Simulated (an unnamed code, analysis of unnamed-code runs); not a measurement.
**A defect in a sheet: I_Mg in monolayer MgI2**

Question: what does I_Mg cost in monolayer MgI2, which spin state does it take, and where do its states lie against the vacuum level? Model: a cell of 27 host atoms with 1 Mg taken out and 1 I put in, with vacuum above and below.

Calculated with the unnamed code; plane-wave PAW DFT, PBEsol; supercells relaxed in a periodic cell with vacuum, the primitive cell and the final single points with the Coulomb interaction cut along the normal.

Report form: the programs' logs are mostly left out.

The database entry behind the starting cell has ideal inner coordinates that were not refined, so it need not match the best structure at ambient conditions.

## (1) Starting point

The cell holds 27 atoms: 8 Mg and 19 I. Cell: a = 12.388 Å, b = 12.388 Å, c = 34.000 Å, α = 90.0°, β = 90.0°, γ = 120.0°. It derives from MgI2 (MgI2 monolayer (from P-3m1)), repeated 3×3×1. Vacuum lies along c. Nearest the centre at fractional (0.444, 0.556, 0.500): I13 at 0.00 Å, I17 at 2.91 Å, I18 at 2.91 Å, I6 at 2.91 Å, I26 at 2.91 Å, I14 at 2.91 Å, I15 at 2.91 Å, Mg16 at 4.13 Å.

Coordinates:

```xyz
27
Lattice="12.3880 0.0000 0.0000 -6.1940 10.7283 0.0000 0.0000 0.0000 34.0000" Properties=species:S:1:pos:R:3
Mg    0.0000    2.3841   17.0000
I     0.0000    0.0000   18.6681
I     2.0647    1.1920   15.3319
Mg   -2.0647    5.9602   17.0000
I    -2.0647    3.5761   18.6681
I     0.0000    4.7681   15.3319
Mg   -4.1293    9.5363   17.0000
I    -4.1293    7.1522   18.6681
I    -2.0647    8.3442   15.3319
Mg    4.1293    2.3841   17.0000
I     4.1293    0.0000   18.6681
I     6.1940    1.1920   15.3319
I     2.0647    5.9602   17.0000
I     2.0647    3.5761   18.6681
I     4.1293    4.7681   15.3319
Mg    0.0000    9.5363   17.0000
I     0.0000    7.1522   18.6681
I     2.0647    8.3442   15.3319
Mg    8.2586    2.3841   17.0000
I     8.2586    0.0000   18.6681
I    10.3233    1.1920   15.3319
Mg    6.1940    5.9602   17.0000
I     6.1940    3.5761   18.6681
I     8.2586    4.7681   15.3319
Mg    4.1293    9.5363   17.0000
I     4.1293    7.1522   18.6681
I     6.1940    8.3442   15.3319
```

The cell's shortest repeat is 12.4 Å.

## (2) The perfect sheet

One layer is cut from the bulk crystal and relaxed, atoms and in-plane cell, with the Coulomb interaction cut along the normal so that the layer doesn't feel its images.

Contents of cell/input.yaml:

```yaml
crystal:
  lattice:
    - [4.14, 0.0, 0.0]
    - [-2.07, 3.585345, 0.0]
    - [0.0, 0.0, 27.44]
  atoms:
    - { symbol: Mg, position: [0.3333333, 0.6666667, 0.5] }
    - { symbol: I, position: [0.0, 0.0, 0.5626822] }
    - { symbol: I, position: [0.6666667, 0.3333333, 0.4373178] }
  periodic: [true, true, false]
basis:
  ecutwfc: 420
  xc_grid: 2
hamiltonian:
  xc: pbesol
  pseudopotentials: { kind: paw, paw: { folder: soft_1 }, xc_functional: pbe }
kpoints:
  mp_grid: { grid: [9, 9, 1] }
scf:
  occupations: { method: fermi_dirac, width: 0.02 }
  max_iter: 80
relax:
  f_tol: 0.005
  max_steps: 60
  cell: {}
output:
  forces: true
checkpoint:
  write: "../cell.run"
  compress: false
  write_wavefunctions: false
  write_every: 100000
```

On the command line:

```sh
$ dft run input.yaml --threads 32 --pin off --max-ram 84787MiB --backend cuda --events-out ev --progress --plain --runs-dir out --max-vram 78GiB
```

It took 3.4 s on 1 × NVIDIA GB200 with 32 threads of Arm Neoverse V2, shared host; peak memory 1.2 GiB.

The in-plane vectors went from 4.140 and 4.140 Å, as in the bulk, to 4.129 and 4.129 Å; the layer is 3.34 Å thick between its outer atoms.

## (3) Does the sheet stay flat and symmetric?

The defect-free supercell is relaxed from atoms displaced by 0.08 Å at random. A buckling or a charge-density wave of the sheet itself would otherwise be counted to the defect.

Contents of pristine.relax/input.yaml:

```yaml
crystal:
  lattice:
    - [12.3879538223, 0.0, 0.0]
    - [-6.1939769111, 10.728282711, 0.0]
    - [0.0, 0.0, 15.0]
  atoms:
    - { symbol: Mg, position: [0.1111111111, 0.2222222222, 0.5] }
    - { symbol: I, position: [0.0, 0.0, 0.6112052112] }
    - { symbol: I, position: [0.2222222222, 0.1111111111, 0.3887947888] }
    - { symbol: Mg, position: [0.1111111111, 0.5555555556, 0.5] }
[... 17 atom lines left out ...]
    - { symbol: Mg, position: [0.7777777778, 0.5555555556, 0.5] }
    - { symbol: I, position: [0.6666666667, 0.3333333333, 0.6112052112] }
    - { symbol: I, position: [0.8888888889, 0.4444444444, 0.3887947888] }
    - { symbol: Mg, position: [0.7777777778, 0.8888888889, 0.5] }
    - { symbol: I, position: [0.6666666667, 0.6666666667, 0.6112052112] }
    - { symbol: I, position: [0.8888888889, 0.7777777778, 0.3887947888] }
basis:
  ecutwfc: 420
  xc_grid: 2
hamiltonian:
  xc: pbesol
  pseudopotentials: { kind: paw, paw: { folder: soft_1 }, xc_functional: pbe }
kpoints:
  mp_grid: { grid: [2, 2, 1] }
scf:
  occupations: { method: fermi_dirac, width: 0.01 }
  max_iter: 80
output:
  forces: true
relax:
  f_tol: 0.015
  max_steps: 100
  random_displacement: { amplitude: 0.08, seed: 4118 }
```

The job ended after 2.7 s (1 × NVIDIA GB200 with 32 threads; peak memory 1.3 GiB).

A first try of the k-points missed the dense mesh's energy by 50 meV an atom, so the mesh was refined. At a 2×2×1 Γ-centred mesh the symmetric supercell lies within 1 meV an atom of the primitive cell's dense mesh.

It returns to the energy of the symmetric cell, so the symmetric sheet is kept as the host.

## (4) Band edges against the vacuum level

With the interaction cut along the normal, the potential far from the sheet is the zero of energy, so band edges and defect states of different cells share one scale, as long as a cell has no dipole along the normal.

Contents of host/input.yaml:

```yaml
crystal:
  lattice:
    - [4.1293179408, 0.0, 0.0]
    - [-2.0646589704, 3.576094237, 0.0]
    - [0.0, 0.0, 34.0]
  atoms:
    - { symbol: Mg, position: [0.3333333333, 0.6666666667, 0.5] }
    - { symbol: I, position: [0.0, 0.0, 0.5490611226] }
    - { symbol: I, position: [0.6666666667, 0.3333333333, 0.4509388774] }
  periodic: [true, true, false]
basis:
  ecutwfc: 420
  xc_grid: 2
hamiltonian:
  xc: pbesol
  pseudopotentials: { kind: paw, paw: { folder: soft_1 }, xc_functional: pbe }
kpoints:
  mp_grid: { grid: [6, 6, 1] }
  band_path: { path: [VBM, CBM], npoints: 1 }
scf:
  occupations: { method: fixed }
  max_iter: 80
output:
  forces: true
  eigenvalues: true
  write_potential: true
  volumetric_format: npy
```

The job ended after 2 s (1 × NVIDIA GB200 with 32 threads; peak memory 1.4 GiB; 7.7 s of CPU time).

No search for the edges ended, so they are those of this mesh alone, and the true gap can be smaller. The valence top lies 6.39 eV and the conduction bottom 2.77 eV below the vacuum level: a gap of 3.62 eV.

## (5) Relaxing the neutral defect

Atoms start from random displacements, so no symmetry is imposed. The relaxation runs in a plain periodic cell, 17 Å high against 34 Å with the cut-off, with 14 Å between the perfect sheet and its image; that is cheaper, but a defect with a dipole feels the field of its images there. The electron count is odd, and the moment is held at 1 μB.

Contents of q0_M1.relax/input.yaml:

```yaml
crystal:
  lattice:
    - [12.38795382, 0.0, 0.0]
    - [-6.19397691, 10.72828271, 0.0]
    - [0.0, 0.0, 17.0]
  atoms:
    - { symbol: Mg, position: [0.11111111, 0.22222222, 0.5] }
    - { symbol: I, position: [0.0, 0.0, 0.59812225] }
    - { symbol: I, position: [0.22222222, 0.11111111, 0.40187775] }
    - { symbol: Mg, position: [0.11111111, 0.55555556, 0.5] }
    - { symbol: I, position: [0.0, 0.33333333, 0.59812225] }
    - { symbol: I, position: [0.22222222, 0.44444444, 0.40187775] }
    - { symbol: Mg, position: [0.11111111, 0.88888889, 0.5] }
    - { symbol: I, position: [0.0, 0.66666667, 0.59812225] }
[... 15 atom lines left out ...]
    - { symbol: I, position: [0.88888889, 0.44444444, 0.40187775] }
    - { symbol: Mg, position: [0.77777778, 0.88888889, 0.5] }
    - { symbol: I, position: [0.66666667, 0.66666667, 0.59812225] }
    - { symbol: I, position: [0.88888889, 0.77777778, 0.40187775] }
basis:
  ecutwfc: 420
  xc_grid: 2
hamiltonian:
  xc: pbesol
  pseudopotentials: { kind: paw, paw: { folder: soft_1 }, xc_functional: pbe }
kpoints:
  mp_grid: { grid: [2, 2, 1] }
magnetization:
  spin_polarized: true
  initial_magnetization: 1
  spin_locking: { lock_magnetization: hard }
scf:
  occupations: { method: fixed }
  max_iter: 80
output:
  forces: true
relax:
  f_tol: 0.03
  max_steps: 80
  random_displacement: { amplitude: 0.05, seed: 4068 }
```

Wall time 21 s (1 × NVIDIA GB200 with 32 threads); peak memory 1.5 GiB.

In the next tables energies count from the displaced start, and moves from the positions in the input.

The steps of the relaxation:

| step | energy less that of the first step (eV) | largest force component (eV/Å) |
| --- | --- | --- |
| 1 | 0.0000 | 1.7242 |
| 2 | -1.5340 | 0.6401 |
| 3 | -1.9176 | 0.1329 |
| 4 | -1.9311 | 0.3705 |
| 5 | -1.9967 | 0.5667 |
| 6 | -2.2262 | 0.4602 |
| 7 | -2.2082 | 0.5363 |
| 8 | -2.3385 | 0.1438 |
| 9 | -2.3524 | 0.0334 |
| 10 | -2.3629 | 0.0444 |
| 11 | -2.3144 | 0.2960 |
| 12 | -2.3731 | 0.0512 |
| 13 | -2.3739 | 0.0486 |
| 14 | -2.3764 | 0.0627 |
| 15 | -2.3782 | 0.0335 |
| 16 | -2.3799 | 0.0105 |

Relaxation steps 7, 11 were tried and not accepted.

The atoms that moved most (Å, from the sites as typed, ahead of the random displacement, the mean shift of all atoms taken out):

| atom | dx | dy | dz | length |
| --- | --- | --- | --- | --- |
| I18 | 0.009 | 0.573 | -0.414 | 0.706 |
| I14 | -0.009 | -0.571 | 0.414 | 0.705 |
| I6 | -0.272 | -0.212 | -0.173 | 0.386 |
| I26 | 0.271 | 0.211 | 0.173 | 0.385 |
| Mg16 | 0.062 | 0.092 | -0.267 | 0.289 |
| Mg10 | -0.062 | -0.091 | 0.266 | 0.288 |
| I11 | 0.119 | -0.213 | -0.012 | 0.244 |
| I12 | -0.119 | 0.213 | 0.011 | 0.244 |

The relaxed structure:

```xyz
27
Lattice="12.3880 0.0000 0.0000 -6.1940 10.7283 0.0000 0.0000 0.0000 17.0000" Properties=species:S:1:pos:R:3
Mg    0.0486    2.3661    8.6348
I    -0.0471   -0.1140   10.1425
I     2.0783    1.1937    6.9040
Mg   -2.1192    5.9053    8.3667
I    -2.0708    3.6173   10.1816
I    -0.2765    4.5531    6.6599
Mg   -4.1322    9.5126    8.4857
I    -4.0105    7.1387   10.1842
I    -2.0880    8.3241    6.7473
Mg    4.0626    2.2898    8.7674
I     4.2438   -0.2157   10.1577
I     6.0707    1.4017    6.8444
I     2.0599    5.9575    8.5003
I     2.0516    3.0018   10.5832
I     4.1340    4.7068    6.9591
Mg    0.0577    9.6256    8.2346
I    -0.0136    7.2075   10.0433
I     2.0693    8.9137    6.4197
Mg    8.2520    2.4012    8.5172
I     8.2357   -0.0089   10.0987
I    10.3608    1.2996    6.8598
Mg    6.2391    6.0092    8.6367
I     6.2088    3.5895   10.2559
I     8.1305    4.7763    6.8192
Mg    4.0722    9.5488    8.3679
I     4.3962    7.3604   10.3425
I     6.1908    8.2960    6.8211
```

The atoms nearest to the centre after the run:

| atom | distance (Å) |
| --- | --- |
| I13 | 0.005 |
| I15 | 2.868 |
| I17 | 2.873 |
| I26 | 3.285 |
| I6 | 3.293 |
| I18 | 3.613 |
| I14 | 3.618 |
| Mg25 | 4.114 |
| Mg1 | 4.123 |

With the common shift of the atoms taken out, the largest displacement is 0.71 Å, and the sheet with its defect is 0.83 Å thicker than the perfect one.

## (6) Energies and states on the vacuum scale

Single points with the cut-off give energies without the images along the normal, and levels against the vacuum; the images in the plane remain.

The cell differs from the one that the last finished run ended in (c 17.000 → 34.000 Å).

Contents of q0_M1.point.pbesol/input.yaml:

```yaml
crystal:
  lattice:
    - [12.38795382, 0.0, 0.0]
    - [-6.19397691, 10.72828271, 0.0]
    - [0.0, 0.0, 34.0]
  atoms:
    - { symbol: Mg, position: [0.11419898, 0.22054835, 0.50396307] }
    - { symbol: I, position: [-0.00912138, -0.01062753, 0.54831207] }
[... 3 atom lines left out ...]
    - { symbol: I, position: [0.18987509, 0.42440001, 0.44587851] }
[... 6 atom lines left out ...]
    - { symbol: I, position: [0.44393678, 0.55530828, 0.50001189] }
[... 1 atom line left out ...]
    - { symbol: I, position: [0.55307992, 0.4387318, 0.45467853] }
[... 1 atom line left out ...]
    - { symbol: I, position: [0.3348139, 0.67182397, 0.54538807] }
    - { symbol: I, position: [0.58247168, 0.83086181, 0.43881567] }
[... 7 atom lines left out ...]
    - { symbol: I, position: [0.69790605, 0.68606507, 0.55418904] }
    - { symbol: I, position: [0.88638095, 0.77327959, 0.45062105] }
  periodic: [true, true, false]
basis:
  ecutwfc: 420
  xc_grid: 2
hamiltonian:
  xc: pbesol
  pseudopotentials: { kind: paw, paw: { folder: soft_1 }, xc_functional: pbe }
kpoints:
  mp_grid: { grid: [2, 2, 1] }
magnetization:
  spin_polarized: true
  initial_magnetization: 1
  spin_locking: { lock_magnetization: hard }
scf:
  occupations: { method: fixed }
  max_iter: 80
output:
  forces: true
  eigenvalues: true
  eigenstates: { localisation: true }
  populations: true
  dos: { e_range: [-4, 4], de: 0.05, method: smearing }
checkpoint:
  write: "../q0_M1.point.pbesol.run"
  compress: false
  write_wavefunctions: false
  write_every: 100000
```

It took 11 s on 1 × NVIDIA GB200 with 32 threads; peak memory 5 GiB.

With the cut-off the largest force on the relaxed structure is 0.011 eV/Å, so the structure stays at rest.

States next to the filling edge at the first k-point, on the run's own zero (eigenstates.tsv). The participation number counts the atoms that a state is spread over, of 27; bands count from 0.

| spin | band | energy (eV) | occupation | participation | largest share on | share |
| --- | --- | --- | --- | --- | --- | --- |
| down | 195 | -6.648 | 1.00 | 13.2 | I20 | 0.11 |
| down | 196 | -6.540 | 1.00 | 9.9 | I18 | 0.18 |
| down | 197 | -6.495 | 1.00 | 19.0 | I20 | 0.08 |
| down | 198 | -6.329 | 1.00 | 18.7 | I13 | 0.10 |
| down | 199 | -6.135 | 1.00 | 7.2 | I14 | 0.20 |
| down | 200 | -5.806 | 1.00 | 4.3 | I18 | 0.29 |
| down | 201 | -5.360 | 0.00 | 4.3 | I13 | 0.30 |
| down | 202 | -4.490 | 0.00 | 3.7 | I13 | 0.37 |
| down | 203 | -2.393 | 0.00 | 21.0 | Mg4 | 0.08 |
| down | 204 | -2.331 | 0.00 | 10.6 | Mg7 | 0.19 |
| down | 205 | -2.268 | 0.00 | 16.2 | Mg4 | 0.15 |
| up | 196 | -6.547 | 1.00 | 10.2 | I18 | 0.18 |
| up | 197 | -6.508 | 1.00 | 18.8 | I20 | 0.08 |
| up | 198 | -6.366 | 1.00 | 19.1 | I13 | 0.10 |
| up | 199 | -6.203 | 1.00 | 6.8 | I14 | 0.22 |
| up | 200 | -5.896 | 1.00 | 5.0 | I13 | 0.26 |
| up | 201 | -5.663 | 1.00 | 5.9 | I13 | 0.25 |
| up | 202 | -4.561 | 0.00 | 3.7 | I13 | 0.36 |
| up | 203 | -2.403 | 0.00 | 20.6 | Mg4 | 0.09 |
| up | 204 | -2.334 | 0.00 | 10.9 | Mg7 | 0.19 |
| up | 205 | -2.282 | 0.00 | 15.8 | Mg4 | 0.14 |
| up | 206 | -2.274 | 0.00 | 18.8 | Mg22 | 0.11 |

Under PBEsol at the first k-point of a 2×2×1 Γ-centred mesh, the highest filled state is spin up, spread over 6 of 27 atoms, and the lowest empty one, 0.30 eV above it, is spin down, spread over 4 of 27 atoms.

The largest moments in the atoms' spheres: I13 0.24, I6 0.17, I26 0.17, I21 0.02, I2 0.02, I18 0.02 μB.

Formation energy from total energies, with Mg (hcp) and I (solid I2 (Cmce)) as references:

| total moment (μB) | formation energy (eV) |
| --- | --- |
| 1 | 4.92 |

At the limits that the elements set: 1.75 eV (I-rich) and 6.51 eV (Mg-rich); other compounds of these elements are not counted.

Levels in the gap that spread over about a quarter of the atoms at most (wider ones, and those within about 0.1 eV of an edge, are left out):

| spin | occupation | above the perfect sheet's valence top (eV) | atoms it spreads over |
| --- | --- | --- | --- |
| down | 1.00 | 0.25 | 7.2 |
| down | 1.00 | 0.58 | 4.3 |
| down | 0.00 | 1.03 | 4.3 |
| down | 0.00 | 1.90 | 3.7 |
| up | 1.00 | 0.18 | 6.8 |
| up | 1.00 | 0.49 | 5.0 |
| up | 1.00 | 0.72 | 5.9 |
| up | 0.00 | 1.83 | 3.7 |

## (7) Outcome

```json
{"valence top of the perfect sheet below vacuum": "6.39 eV", "gap of the perfect sheet (PBEsol), on this mesh alone": "3.62 eV", "largest displacement, common shift taken out": "0.71 Å", "atoms nearest to the centre": "I 0.01, I 2.87, I 2.87, I 3.28, I 3.29, I 3.61, I 3.62 Å", "formation energy, elements as references (PBEsol)": "4.92 eV", "moment of the lowest state among those obtained": "1 μB", "levels over 0.1 eV inside the gap, on about a quarter of the atoms or fewer": "8"}
```

What this shows: Under PBEsol the neutral defect costs 4.92 eV against the perfect sheet and the elements' reference phases, with the moment held at 1 μB, the only one obtained. 8 localised Kohn–Sham levels lie inside the gap, counting those on about a quarter of the atoms or fewer and clear of the band edges; the highest filled one is 0.72 eV above the valence top; the lowest empty one is 2.59 eV below the conduction bottom. Limits: the images lie 12.4 Å apart in the plane; semilocal functionals make the gap too small and spread bound carriers; Kohn–Sham levels are not transition levels, and excitons, strong in sheets, are left out; spin–orbit coupling, which matters for the heavy atoms here, is left out; a free-standing sheet, no substrate.

[Logs are printed without paths, hosts, clocks, repeated set-up lines and the standing remarks that a program may print on its own settings, such as how far it seeks lower states.]

[Hosts, paths, dates, database ids (printed as entryN), source tags and the programs' standing remarks are cut or masked in the printed files.]

[Maps of the electrostatic potential energy from the unnamed code leave out the sawtooth potential of an applied field or a dipole correction, so their vacuum need not be flat.]
